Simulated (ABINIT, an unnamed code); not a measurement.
**TaC (Fm-3m): from the cell to the phonon bands**

How does TaC (Fm-3m) vibrate, and is this structure a minimum?

Main program and level: ABINIT 10.8.3; DFT PBE, scalar-relativistic, plane waves, PseudoDojo norm-conserving pseudopotentials.

The database entry behind the starting cell differs from later determinations by our own check (0.1 to 0.3 % short, probably kX units), so it need not match the best structure at ambient conditions.

## 1. Set-up

The structure is cubic, space group Fm-3m (No. 225). The conventional cell has a = 4.446 Å, b = 4.446 Å, c = 4.446 Å, α = 90.00°, β = 90.00°, γ = 90.00°. Nearest to Ta lie 6 C at 2.22 Å. Nearest to C lie 6 Ta at 2.22 Å. Farther neighbours are not listed.

Coordinates:

```cif
data_structure
_symmetry_space_group_name_H-M 'Fm-3m'
_symmetry_Int_Tables_number 225
_cell_length_a 4.4460
_cell_length_b 4.4460
_cell_length_c 4.4460
_cell_angle_alpha 90.000
_cell_angle_beta 90.000
_cell_angle_gamma 90.000
_cell_volume 87.88
loop_
_atom_site_label
_atom_site_type_symbol
_atom_site_symmetry_multiplicity
_atom_site_Wyckoff_symbol
_atom_site_fract_x
_atom_site_fract_y
_atom_site_fract_z
_atom_site_occupancy
Ta1 Ta 4 a 0.00000 0.00000 0.00000 1
C1 C 4 b 0.50000 0.00000 0.00000 1
```

## 2. A first look

A first run with smearing and empty bands tells whether the crystal has a gap, which decides between fixed occupations and smearing later on.

probe.abi reads:

```
# ground state
tolvrs 1.0d-08
prtden 1
prtwf 1

# basis, mesh and filling
ecut 37.0
ngkpt 8 8 8
nshiftk 1
shiftk 0.0 0.0 0.0
istwfk *1
occopt 7
tsmear 0.005
nband 15
nstep 100
diemac 9.0
prtebands 0
prtgsr 0

# cell and atoms
acell 3*1.0 Angstrom
rprim 
    0.0 2.223 2.223
    2.223 0.0 2.223
    2.223 2.223 0.0
ntypat 2
znucl 73 6
natom 2
typat 1 2
xred 
    0.0 0.0 0.0
    0.5 0.5 0.5
pp_dirpath "./pseudo"
pseudos "Ta.upf, C.upf"
```

Launch:

```
> OMP_NUM_THREADS=1 mpirun -n 8 abinit probe.abi > probe.log
```

Numbers of over 12 decimals in the logs are rounded to 6 here.

probe.abo, the main output file:

```text
[banners, grids, parts of the stress and lines that vanish by symmetry left out]
- input  file    -> probe.abi
- output file    -> probe.abo
- root for input  files -> probei
[...]
Symmetries : space group Fm -3 m (#225); Bravais cF (face-center cubic)
[...]
mpw =        1639          nfft =       46656          nkpt =          29
[...]
== DATASET  1 ==================================================================
[...]
cutoff_energies: {ecut:  37.0, pawecutdg:  -1.0, }
[...]
ETOT  1  -70.985783263558    -7.099E+01 1.548E-01 9.169E+02
 ETOT  2  -70.898893286709     8.689E-02 2.023E-02 1.516E+03
 ETOT  3  -71.170564659164    -2.717E-01 9.854E-03 1.036E+00
 ETOT  4  -71.170871162460    -3.065E-04 2.368E-03 2.734E-01
 ETOT  5  -71.170850931072     2.023E-05 1.546E-03 2.795E-01
 ETOT  6  -71.170901528401    -5.060E-05 7.182E-04 2.782E-02
 ETOT  7  -71.170906972678    -5.444E-06 2.287E-04 4.809E-04
 ETOT  8  -71.170907066383    -9.370E-08 1.847E-04 3.025E-06
 ETOT  9  -71.170907066978    -5.946E-10 7.567E-05 5.548E-09
 At SCF step    9       vres2   =  5.55E-09 < tolvrs=  1.00E-08 =>converged.
[...]
sigma(1 1)= -2.15034092E-04  sigma(3 2)=  0.00000000E+00
  sigma(2 2)= -2.15034092E-04  sigma(3 1)=  0.00000000E+00
  sigma(3 3)= -2.15034092E-04  sigma(2 1)=  0.00000000E+00
[...]
convergence: {deltae: -5.946E-10, res2:  5.548E-09, residm:  7.567E-05, diffor: null, }
etotal    :  -7.11709071E+01
[...]
sigma(1 1)= -2.15034092E-04  sigma(3 2)=  0.00000000E+00
  sigma(2 2)= -2.15034092E-04  sigma(3 1)=  0.00000000E+00
  sigma(3 3)= -2.15034092E-04  sigma(2 1)=  0.00000000E+00
[...]
- sigma(1 1)= -6.32652142E+00  sigma(3 2)=  0.00000000E+00
- sigma(2 2)= -6.32652142E+00  sigma(3 1)=  0.00000000E+00
- sigma(3 3)= -6.32652142E+00  sigma(2 1)=  0.00000000E+00
[...]
fcart     -0.0000000000E+00 -0.0000000000E+00 -0.0000000000E+00
           strten     -2.1503409243E-04 -2.1503409243E-04 -2.1503409243E-04
================================================================================

[key lines of the parts left out:]
pressure_GPa:   6.3265E+00
```

It took 5.2 s on 8 MPI ranks of Arm Neoverse V2, shared host.

This step gave:

```
volume per atom   : 10.99 Å³
pressure          : 6.327 GPa
gap on the k-mesh : 0 eV
```

No gap opens on this mesh, so smearing is kept; the printed pressure holds the stress of the finite basis too.

## 3. Relaxation

The harmonic expansion needs vanishing forces, and a free crystal bears no stress, so cell and atoms are brought to rest. Stress is more sensitive to the basis than forces are: the last 3 Ha under the cutoff are smoothed with ecutsm, and the cutoff is raised above that of the later runs.

relax.abi reads:

```
# relaxation
ionmov 2
optcell 2
dilatmx 1.08
ntime 40
tolmxf 1.0d-05
tolvrs 1.0d-14
prtwf 0
prtden 0
chksymtnons 0

# basis, mesh and filling
ecut 46.0
ecutsm 3.0
ngkpt 10 10 10
nshiftk 1
shiftk 0.0 0.0 0.0
istwfk *1
occopt 7
tsmear 0.01
nband 15
nstep 100
diemac 1000000.0
prtebands 0
prtgsr 0

# cell and atoms
acell 3*1.0 Angstrom
rprim 
    0.0 2.223 2.223
    2.223 0.0 2.223
    2.223 2.223 0.0
ntypat 2
znucl 73 6
natom 2
typat 1 2
xred 
    0.0 0.0 0.0
    0.5 0.5 0.5
pp_dirpath "./pseudo"
pseudos "Ta.upf, C.upf"
```

Launch:

```
> OMP_NUM_THREADS=1 mpirun -n 8 abinit relax.abi > relax.log
```

relax.abo, the main output file:

```text
[banners, grids, parts of the stress and lines that vanish by symmetry left out]
- input  file    -> relax.abi
- output file    -> relax.abo
- root for input  files -> relaxi
[...]
Symmetries : space group Fm -3 m (#225); Bravais cF (face-center cubic)
[...]
mpw =        2812          nfft =       64000          nkpt =          47
[...]
== DATASET  1 ==================================================================
[...]
cutoff_energies: {ecut:  46.0, pawecutdg:  -1.0, }
[...]
ETOT  1  -70.985513339352    -7.099E+01 1.453E-01 1.267E+03
 ETOT  2  -70.941396712923     4.412E-02 3.201E-02 1.749E+03
 ETOT  3  -71.171249568913    -2.299E-01 4.861E-02 1.137E+00
 ETOT  4  -71.171645228055    -3.957E-04 8.866E-03 2.593E-01
 ETOT  5  -71.171647306361    -2.078E-06 3.052E-03 1.520E-01
[...]
At SCF step   11       vres2   =  2.00E-15 < tolvrs=  1.00E-14 =>converged.
[...]
sigma(1 1)= -2.22969688E-04  sigma(3 2)=  0.00000000E+00
  sigma(2 2)= -2.22969688E-04  sigma(3 1)=  0.00000000E+00
  sigma(3 3)= -2.22969688E-04  sigma(2 1)=  0.00000000E+00
[...]
convergence: {deltae:  1.123E-12, res2:  1.995E-15, residm:  1.850E-04, diffor: null, }
etotal    :  -7.11716697E+01
[...]
ETOT  1  -71.170699551104    -7.117E+01 1.143E-04 1.343E+01
[...]
At SCF step    9       vres2   =  4.00E-16 < tolvrs=  1.00E-14 =>converged.
[...]
sigma(1 1)=  5.60793289E-06  sigma(3 2)=  0.00000000E+00
  sigma(2 2)=  5.60793289E-06  sigma(3 1)=  0.00000000E+00
  sigma(3 3)=  5.60793289E-06  sigma(2 1)=  0.00000000E+00
[...]
convergence: {deltae: -1.066E-12, res2:  4.002E-16, residm:  6.924E-06, diffor: null, }
etotal    :  -7.11719894E+01
[...]
ETOT  1  -71.171988750432    -7.117E+01 3.241E-06 8.498E-03
[...]
At SCF step    8       vres2   =  8.82E-17 < tolvrs=  1.00E-14 =>converged.
[...]
sigma(1 1)=  1.36783061E-07  sigma(3 2)=  0.00000000E+00
  sigma(2 2)=  1.36783061E-07  sigma(3 1)=  0.00000000E+00
  sigma(3 3)=  1.36783061E-07  sigma(2 1)=  0.00000000E+00
[...]
convergence: {deltae: -2.245E-12, res2:  8.820E-17, residm:  1.136E-07, diffor: null, }
etotal    :  -7.11719896E+01
[...]
ETOT  1  -71.171989576491    -7.117E+01 4.952E-08 5.304E-06
[...]
ETOT  6  -71.171989577008    -6.253E-13 3.968E-09 2.711E-14
 ETOT  7  -71.171989577007     1.492E-12 1.103E-09 3.003E-17
 At SCF step    7       vres2   =  3.00E-17 < tolvrs=  1.00E-14 =>converged.
[...]
sigma(1 1)= -8.88171446E-11  sigma(3 2)=  0.00000000E+00
  sigma(2 2)= -8.88171516E-11  sigma(3 1)=  0.00000000E+00
  sigma(3 3)= -8.88171377E-11  sigma(2 1)=  0.00000000E+00
[...]
convergence: {deltae:  1.492E-12, res2:  3.003E-17, residm:  1.103E-09, diffor: null, }
etotal    :  -7.11719896E+01
[...]
At Broyd/MD step   4, gradients are converged :
[...]
sigma(1 1)= -8.88171446E-11  sigma(3 2)=  0.00000000E+00
  sigma(2 2)= -8.88171516E-11  sigma(3 1)=  0.00000000E+00
  sigma(3 3)= -8.88171377E-11  sigma(2 1)=  0.00000000E+00
[...]
- sigma(1 1)= -2.61309061E-06  sigma(3 2)=  0.00000000E+00
- sigma(2 2)= -2.61309082E-06  sigma(3 1)=  0.00000000E+00
- sigma(3 3)= -2.61309041E-06  sigma(2 1)=  0.00000000E+00
[...]
fcart     -0.0000000000E+00 -0.0000000000E+00 -0.0000000000E+00
           strten     -8.8817144611E-11 -8.8817151550E-11 -8.8817137672E-11
================================================================================

[key lines of the parts left out:]
pressure_GPa:   2.6131E-06
Total energy (etotal) [Ha]= -7.11719895770067E+01
```

Run time: 31 s. Hardware: 8 MPI ranks.

Step by step:

```
step  energy less that of the first step (eV)  largest force (eV/Å)  volume (Å³)
   1                                   0.0000                0.0000        21.97
   2                                  -0.0087                0.0000        22.41
   3                                  -0.0087                0.0000        22.40
   4                                  -0.0087                0.0000        22.40
```

```
conventional cell, symmetrised  before  after  change
                         a (Å)   4.446  4.475  +0.7 %
                         b (Å)   4.446  4.475  +0.7 %
                         c (Å)   4.446  4.475  +0.7 %
              volume (Å³/atom)   10.99  11.20  +2.0 %
```

The relaxed structure:

```xyz
2
Lattice="0.0000 2.2375 2.2375 2.2375 0.0000 2.2375 2.2375 2.2375 0.0000" Properties=species:S:1:pos:R:3 pbc="T T T"
Ta    0.0000    0.0000    0.0000
C     2.2375    2.2375    2.2375
```

Read from the output:

- volume per atom: 11.20 Å³
- pressure: 2.61e-6 GPa

The volume changes by +2.0 % in this run and stands +2.0 % from the first cell.

## 4. Ground state

First-order wavefunctions inherit every error of the ground state, hence the very tight tolvrs. Smearing stays on, as the first look found no gap above 0.3 eV.

gs.abi reads:

```
# ground state
tolvrs 1.0d-16
prtden 1
prtwf 1

# basis, mesh and filling
ecut 37.0
ngkpt 10 10 10
nshiftk 1
shiftk 0.0 0.0 0.0
istwfk *1
occopt 7
tsmear 0.01
nband 15
nstep 100
diemac 1000000.0
prtebands 0
prtgsr 0

# cell and atoms
acell 3*1.0 Angstrom
rprim 
    0.0 2.237488551 2.237488551
    2.237488551 0.0 2.237488551
    2.237488551 2.237488551 0.0
ntypat 2
znucl 73 6
natom 2
typat 1 2
xred 
    0.0 0.0 0.0
    0.5 0.5 0.5
pp_dirpath "./pseudo"
pseudos "Ta.upf, C.upf"
```

Launch:

```
> OMP_NUM_THREADS=1 mpirun -n 8 abinit gs.abi > gs.log
```

gs.abo, the main output file:

```text
[banners, grids, parts of the stress and lines that vanish by symmetry left out]
- input  file    -> gs.abi
- output file    -> gs.abo
- root for input  files -> gsi
[...]
Symmetries : space group Fm -3 m (#225); Bravais cF (face-center cubic)
[...]
mpw =        1660          nfft =       46656          nkpt =          47
[...]
== DATASET  1 ==================================================================
[...]
cutoff_energies: {ecut:  37.0, pawecutdg:  -1.0, }
[...]
ETOT  1  -70.985820081772    -7.099E+01 1.476E-01 9.231E+02
 ETOT  2  -70.932935536621     5.288E-02 5.456E-02 1.308E+03
 ETOT  3  -71.171542044246    -2.386E-01 1.396E-02 9.794E-01
 ETOT  4  -71.171822664271    -2.806E-04 9.264E-03 1.894E-01
 ETOT  5  -71.171817516170     5.148E-06 4.442E-03 1.458E-01
[...]
ETOT 11  -71.171847496280     2.785E-12 8.125E-05 2.943E-15
 ETOT 12  -71.171847496280    -5.684E-14 1.477E-04 2.549E-18
 At SCF step   12       vres2   =  2.55E-18 < tolvrs=  1.00E-16 =>converged.
[...]
sigma(1 1)=  9.55433996E-06  sigma(3 2)=  0.00000000E+00
  sigma(2 2)=  9.55433996E-06  sigma(3 1)=  0.00000000E+00
  sigma(3 3)=  9.55433996E-06  sigma(2 1)=  0.00000000E+00
[...]
convergence: {deltae: -5.684E-14, res2:  2.549E-18, residm:  1.477E-04, diffor: null, }
etotal    :  -7.11718475E+01
[...]
sigma(1 1)=  9.55433996E-06  sigma(3 2)=  0.00000000E+00
  sigma(2 2)=  9.55433996E-06  sigma(3 1)=  0.00000000E+00
  sigma(3 3)=  9.55433996E-06  sigma(2 1)=  0.00000000E+00
[...]
- sigma(1 1)=  2.81098386E-01  sigma(3 2)=  0.00000000E+00
- sigma(2 2)=  2.81098386E-01  sigma(3 1)=  0.00000000E+00
- sigma(3 3)=  2.81098386E-01  sigma(2 1)=  0.00000000E+00
[...]
fcart     -0.0000000000E+00 -0.0000000000E+00 -0.0000000000E+00
           strten      9.5543399551E-06  9.5543399551E-06  9.5543399551E-06
================================================================================

[key lines of the parts left out:]
pressure_GPa:  -2.8110E-01
```

Elapsed: 7.7 s, on 8 MPI ranks; 61 s of CPU time.

This step gave:

| Quantity | Value |
| --- | --- |
| pressure | -0.2811 GPa |

The cell stands at -0.28 GPa: the relaxation ran with a smoothed and higher cutoff, and the difference is a stress of the finite basis.

(Part 1 of 4 ends here.)

[Host names and launcher messages were left out of these logs when they were recorded.]

[Logs are printed without paths, hosts, clocks, repeated set-up lines and the standing remarks that a program may print on its own settings, such as how far it seeks lower states.]

[Hosts, paths, dates, database ids (printed as entryN), source tags and the programs' standing remarks are cut or masked in the printed files.]
